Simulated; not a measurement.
# The hydrogen interstitial H_i (6-fold void) in BN (P6_3mc) at charge 0, part 2 of 2

How does the lattice of BN (P6_3mc) respond to H_i (6-fold void) at charge 0, and which states lie at the filling edge? The model is a cell of 128 host atoms with 1 H put in.

Plane-wave PAW DFT, r2SCAN; relaxation and single points of a defect supercell.

So far: The starting structure; Relaxing the atoms, r2SCAN.

**3. Single point**

Level of this step: plane-wave PAW DFT, r2SCAN; single point of a neutral defect supercell on the structure relaxed with r2SCAN; PAW set soft_1.

The relaxed structure is kept and the sampling changed to a 2×2×2 shifted mesh. This run also reports how far each state near the gap is spread, and the spin density at the nuclei.

The sampling is now a 2×2×2 shifted mesh.

Contents of q0_M1.point/input.yaml:

```yaml
crystal:
  checkpoint: "../q0_M1.relax.run"
  host: checkpoint
basis:
  ecutwfc: 500
  xc_grid: 2
hamiltonian:
  xc: r2scan
  pseudopotentials: { kind: paw, paw: { folder: soft_1 } }
kpoints:
  mp_grid: { grid: [2, 2, 2], shift: [0.5, 0.5, 0.5] }
magnetization:
  spin_polarized: true
  initial_magnetization: 1
  spin_locking: { lock_magnetization: hard }
scf:
  occupations: { method: fermi_dirac, width: 0.01 }
  max_iter: 80
output:
  forces: true
  eigenvalues: true
  charged_corrections:
    epsilon: [4.59, 4.59, 4.76]
    static_epsilon: [6.67, 6.67, 7.23]
    defect_position: [0.047, 0.047, 0.0]
  eigenstates: { localisation: true }
  populations: true
  efg: {}
checkpoint:
  read: "../q0_M1.relax.run"
  write: "../q0_M1.point.run"
  compress: false
  write_wavefunctions: false
  write_every: 100000
```

Launch:

```sh
> dft run input.yaml --threads 8 --pin off --max-ram 22609MiB --backend cpu --events-out ev --progress --plain --runs-dir out
```

Numbers of over 12 decimals in the logs are rounded to 6 here.

Log:

```text
[...]
crystal.checkpoint: the structure is that of <dir>, a `relax` run, at its step 5: its result, under r2scan at a charge of 0 e; 129 atoms read, 0 with a starting moment; crystal.structure_sha256 for this input is
[...]
Crystal: 129 atoms, lattice volume = 754.123 Å³
Basis set: ecut = 500 eV, 19137 PW (Γ), exchange–correlation on 180×180×144 points (8 copies of the dense FFT grid, shifted against one another)
Bands: 386, of which v1, the nominal top of the filled ones, is band 257 counted from 1 (256 counted from 0)
Symmetry: 1 space group operations
[...]
k-points: 4 of 8 (time reversal used)
[...]
Stability of the state it starts from, as read at its close in the collinear treatment: not read, because the mixer in use, unlike msr1, does not test its closes by its own steps (another_mixer); its run was given moments
Starting moments: Σ|m| = 1 μB on 129 of 129 sites; this step starts from the density that it was given
[...]
SCF iter   8: F=-34824.784314 eV  HF=-34824.784314 eV  |F-HF|=9.28e-9  |Δ(HF+E_count)|=   6.88e-8  Δρ=8.29e-7 (↑8.07e-7 ↓8.29e-7)  dr2=8.70e-9  dr2_τ=1.60e-10  dr2_m=4.65e-10  M=1.000 μB ∫|m|=1.127 μB  ethr=1.20e-11  ⟨swp⟩=3.1  Hψ=7039  notcnv=0
SCF 1 converged in 8 iterations: F = -34824.784314 eV  dr2 = 8.70e-9
[...]
this state was not tested for a lower state beside it, because the mixer in use, unlike msr1, does not test its closes by its own steps (another_mixer; see scf.mixing.algorithm and scf.lower_state_search)
SCF converged after 8 iterations
Magnetization: 1.0000 μB (257.0000 up, 256.0000 down)
Absolute magnetization: 1.1283 μB (∫|ρ↑−ρ↓|, with the PAW one-centre terms)
[...]
Per-site moments (μB) at R_I (Å): [(-0.00250493, 0.645927), (0.000212714, 0.643769), (1.51870231430865e-5, 0.643296), [... 126 left out ...]
Free energy (F): -34824.784314 eV
[...]
Internal energy: -34824.784314 eV  (E = F + TS)
E sigma→0 (E₀):  -34824.784314 eV
Fermi energy:    14.145733 (↑ 15.106977, ↓ 13.284638) eV
[...]
--- Forces (eV/Å), atoms counted from 1 ---
  atom   1  B      0.03985200    -0.01677336    -0.00585218
  atom   2  B      0.03899406    -0.02331573    -0.01592610
  [... 2 atoms left out ...]
  atom   5  B     -0.03838488     0.02095997    -0.01287839
  atom   6  B     -0.03368799     0.01795575    -0.01606548
  [... 2 atoms left out ...]
  atom   9  N      0.02112557    -0.01198748    -0.00148776
  [... 1 atom left out ...]
  atom  11  N      0.04055491    -0.02866484     0.01094717
  [... 46 atoms left out ...]
  atom  58  N      0.04548210    -0.01830071     0.01143601
  [... 8 atoms left out ...]
  atom  67  B      0.03096843    -0.01801085    -0.00989745
  [... 19 atoms left out ...]
  atom  87  B     -0.03030945     0.02108290    -0.01683256
  [... 28 atoms left out ...]
  atom 116  B      0.03859625    -0.02355742    -0.00713648
  [... 12 atoms left out ...]
  atom 129  H     -0.00234308    -0.00099340    -0.01885323
  max |Σ_I F_I| component: 2.13e-3 eV/Å
--- PAW observables at the nuclei: V_zz in 10²¹ V/m², potentials from the cell's mean, atoms counted from 1 ---
  atom   1  B  V_zz =    +0.148615   η = 0.7706   by run symmetry: allowed
            electrostatic potential = -326.997952 V   contact ρ = 484.686911 e/Å³   contact ρ_s (e/Å³): all electrons -0.035604, valence -0.039582
  [... 6 lines on atoms farther from the defect left out ...]
  atom   5  B  V_zz =    -0.090862   η = 0.2858   by run symmetry: allowed
[...]
atom   6  B  V_zz =    -0.114376   η = 0.4452   by run symmetry: allowed
[...]
atom   9  N  V_zz =    +0.613210   η = 0.1121   by run symmetry: allowed
[...]
atom  11  N  V_zz =    +0.604592   η = 0.1421   by run symmetry: allowed
[...]
atom  58  N  V_zz =    +0.603259   η = 0.1427   by run symmetry: allowed
[...]
atom  67  B  V_zz =    +0.149284   η = 0.5141   by run symmetry: allowed
[...]
atom  87  B  V_zz =    -0.114347   η = 0.4434   by run symmetry: allowed
[...]
atom 116  B  V_zz =    +0.148097   η = 0.7840   by run symmetry: allowed
[...]
atom 129  H  V_zz =    -0.245953   η = 0.0337   by run symmetry: allowed
[...]
--- Band table (eV; the first three rows and the last of 8) ---
[...]
[... further k-points left out ...]
--- Löwdin populations: 129 sites ---
  site symbol       q [e]    m [muB]
     0      B      2.6793    -0.0009
     1      B      2.6463     0.0004
  [... 2 atoms left out ...]
     4      B      2.6541     0.0042
     5      B      2.6542     0.0044
  [... 2 atoms left out ...]
     8      N      5.3197     0.0282
  [... 1 atom left out ...]
    10      N      5.3199     0.0281
  [... 46 atoms left out ...]
    57      N      5.3199     0.0280
  [... 8 atoms left out ...]
    66      B      2.6797    -0.0007
  [... 19 atoms left out ...]
    86      B      2.6542     0.0044
  [... 28 atoms left out ...]
   115      B      2.6793    -0.0009
  [... 12 atoms left out ...]
   128      H      0.8629     0.5621
  spilling = 0.003997 (of n_electrons = 513.000000)
```

The job ended after 4.9 min (8 threads of Arm Neoverse V2, shared host; peak memory 13 GiB).

The column dr2 measures how far the density is from self-consistency, as an energy; F and HF (Harris–Foulkes) agree once it is small.

Under r2SCAN at a 2×2×2 shifted mesh the largest force component on this structure is 0.06 eV/Å.

From eigenstates.tsv, first k-point; energies on the run's zero. The participation number counts the atoms that a state is spread over, of 129; bands count from 0.

| spin | band | energy (eV) | occupation | participation | largest share on | share |
| --- | --- | --- | --- | --- | --- | --- |
| down | 250 | 9.953 | 1.00 | 70.2 | N59 | 0.02 |
| down | 251 | 9.958 | 1.00 | 69.9 | N90 | 0.02 |
| down | 252 | 10.332 | 1.00 | 91.0 | N105 | 0.02 |
| down | 253 | 10.340 | 1.00 | 89.6 | N45 | 0.02 |
| down | 254 | 10.735 | 1.00 | 65.6 | N79 | 0.02 |
| down | 255 | 10.739 | 1.00 | 65.0 | N46 | 0.03 |
| down | 256 | 15.520 | 0.00 | 6.1 | H129 | 0.39 |
| down | 257 | 17.672 | 0.00 | 126.2 | B1 | 0.01 |
| down | 258 | 17.854 | 0.00 | 118.8 | B35 | 0.02 |
| down | 259 | 18.433 | 0.00 | 111.3 | B5 | 0.02 |
| down | 260 | 18.488 | 0.00 | 103.9 | B2 | 0.02 |
| up | 251 | 9.951 | 1.00 | 70.1 | N76 | 0.02 |
| up | 252 | 10.316 | 1.00 | 90.6 | N105 | 0.02 |
| up | 253 | 10.332 | 1.00 | 88.2 | N76 | 0.02 |
| up | 254 | 10.722 | 1.00 | 65.4 | N108 | 0.03 |
| up | 255 | 10.732 | 1.00 | 65.3 | N41 | 0.02 |
| up | 256 | 12.853 | 1.00 | 5.8 | H129 | 0.39 |
| up | 257 | 17.666 | 0.00 | 126.2 | B1 | 0.01 |
| up | 258 | 17.804 | 0.00 | 121.0 | B35 | 0.02 |
| up | 259 | 18.424 | 0.00 | 111.1 | B5 | 0.02 |
| up | 260 | 18.476 | 0.00 | 105.7 | B2 | 0.02 |
| up | 261 | 18.631 | 0.00 | 103.8 | B53 | 0.02 |

Under r2SCAN at the first k-point of a 2×2×2 shifted mesh, the highest filled state is spin up, spread over 6 of 129 atoms, and the lowest empty one, 2.67 eV above it, is spin down, spread over 6 of 129 atoms.

Löwdin populations of the atoms near the centre, and their excess over far atoms of the same element, which can also hold differences between inequivalent host sites (the log counts sites from 0):

```
atom  distance from the centre (Å)  electrons  excess
H129                          0.17      0.863       -
B116                          1.66      2.679   0.032
  B1                          1.66      2.679   0.032
 B67                          1.67      2.680   0.032
 N58                          1.69      5.320  -0.001
 N11                          1.69      5.320  -0.001
  N9                          1.69      5.320  -0.001
  B5                          1.99      2.654   0.006
```

The largest moments in the atoms' spheres: H129 0.45, N13 0.04, N128 0.04, N46 0.04, N9 0.03, N11 0.03 μB.

Contact couplings A = (2/3) μ0 ge μB gN μN ρs / (2S h), for each element's most abundant magnetic isotope:

```csv
atom,isotope,distance from the centre (Å),contact spin density (e/Å³),A (MHz)
H129,1H,0.17,2.20,1459.3
B72,11B,3.24,0.104,22.2
B24,11B,3.23,0.104,22.1
B120,11B,3.23,0.104,22.0
N13,14N,2.01,0.457,21.9
N128,14N,2.01,0.456,21.8
N46,14N,2.00,0.452,21.6
N9,14N,1.69,0.415,19.9
N11,14N,1.69,0.412,19.7
N58,14N,1.69,0.411,19.7
```

From the caveats of place-levels on the r2SCAN run of this state at a 2×2×2 shifted mesh, each cut to its opening words:

- charge 0 (1 μB): flagged: stability check not made

**4. Results**

* charge: 0
* total moment: 1.00 μB, locked in the input
* energy gained in the first finished relaxation of this state as set up: 5.86 eV, from the start as set up
* largest displacement from the places given at the start: 0.17 Å
* neighbours of H129: B 1.59, B 1.59, B 1.59, N 1.78, N 1.78, N 1.78 Å
* highest filled state at the first k-point: spin up, spread over 6 of 129 atoms
* lowest empty state at the first k-point: 2.67 eV above it, spin down, spread over 6 of 129 atoms
* largest moment in an atom's sphere: 0.45 μB on H129
* largest contact hyperfine coupling: 1459 MHz (1H, H129)

At charge 0 the cell relaxes by 5.86 eV from its start (a figure that depends in part on that start) in its first finished relaxation; after the last one (r2SCAN) atoms stand up to 0.17 Å from the places given at the start; at the first k-point the highest filled state is spread over 6 of 129 atoms and the lowest empty one lies 2.67 eV above it. place-levels (r2SCAN) holds charge 0 at 1 μB, and puts (+1/0) at 3.15 eV (no change of the lowest state) and (0/−1) at 2.98 eV (no change of the lowest state) above the valence top, with a gap of 5.72 eV. The energy fell by 5.863 eV from the randomly displaced start; against the sites as typed, H129 ends farthest off, by 0.17 Å, once the mean shift is taken out. Keep in mind: r2SCAN makes the gap too small and tends to spread out bound carriers.

[Logs are printed without paths, hosts, clocks, repeated set-up lines and the standing remarks that a program may print on its own settings, such as how far it seeks lower states.]

[Hosts, paths, dates, database ids (printed as entryN), source tags and the programs' standing remarks are cut or masked in the printed files.]

[A defect's name tells the site on which it was built; relaxed atoms can leave that site.]

[For some hosts the program warned that the k-mesh of the response run may be too coarse for force constants and the static dielectric constant; such warnings are not shown here.]
